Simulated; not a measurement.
An input for the program (GaP (P6_3mc)):

```yaml
crystal:
  lattice:
    - [3.8417188846, 0.0, 0.0]
    - [-1.9208594423, 3.3270261483, 0.0]
    - [0.0, 0.0, 6.33293273]
  atoms:
    - { symbol: Ga, position: [0.66666667, 0.33333333, 0.50005449] }
    - { symbol: Ga, position: [0.33333333, 0.66666667, 5.449e-05] }
    - { symbol: P, position: [0.66666667, 0.33333333, 0.87394551] }
    - { symbol: P, position: [0.33333333, 0.66666667, 0.37394551] }
kpoints:
  mp_grid: { grid: [6, 6, 2] }
  band_path:
    path:
      - [0.0, 0.0, 0.0]
      - [0.5, 0.0, 0.0]
      - [0.33333333, 0.33333333, 0.0]
      - [0.0, 0.0, 0.5]
      - [0.5, 0.0, 0.5]
      - [0.33333333, 0.33333333, 0.5]
    npoints: 1
hamiltonian:
  xc: pbe0
  pseudopotentials: { kind: paw, paw: { folder: soft_1 } }
scf:
  occupations: { method: fixed }
  n_extra_bands: 5
output:
  eigenvalues: true
```

```sh
dft run input.yaml --threads 3 --pin off --max-ram 92160MiB --backend cuda --events-out ev --progress --plain --runs-dir out --devices 1 --max-vram 13GiB
```

How long will it take on 1 × NVIDIA H100 80GB HBM3 (shared by 6 runs) with 3 threads of AMD EPYC 7R13 (Zen 3), shared host, and how much memory?

It took 21 s; on shared hardware allow 10 s to 42 s. Peak host memory was 1.2 GiB. The sizes that set the cost: 1581 plane waves a state, 14 irreducible k points and 15 SCF cycles.

Exact exchange couples every pair of k points and filled bands, so it costs far more than a semilocal run.

[Paths, hosts, dates, memory and timing lines, banners, echoed tables and standing remarks are left out of the program output.]

[Logs are printed without paths, hosts, clocks, repeated set-up lines and the standing remarks that a program may print on its own settings, such as how far it seeks lower states.]

[Runs of the session that timed out or met a known fault of the program may be left out.]

[Cells called generated may have been cut or substituted from an entry of the Crystallography Open Database or the Materials Project.]

[Hosts, paths, dates, database ids (printed as entryN), source tags and the programs' standing remarks are cut or masked in the printed files.]
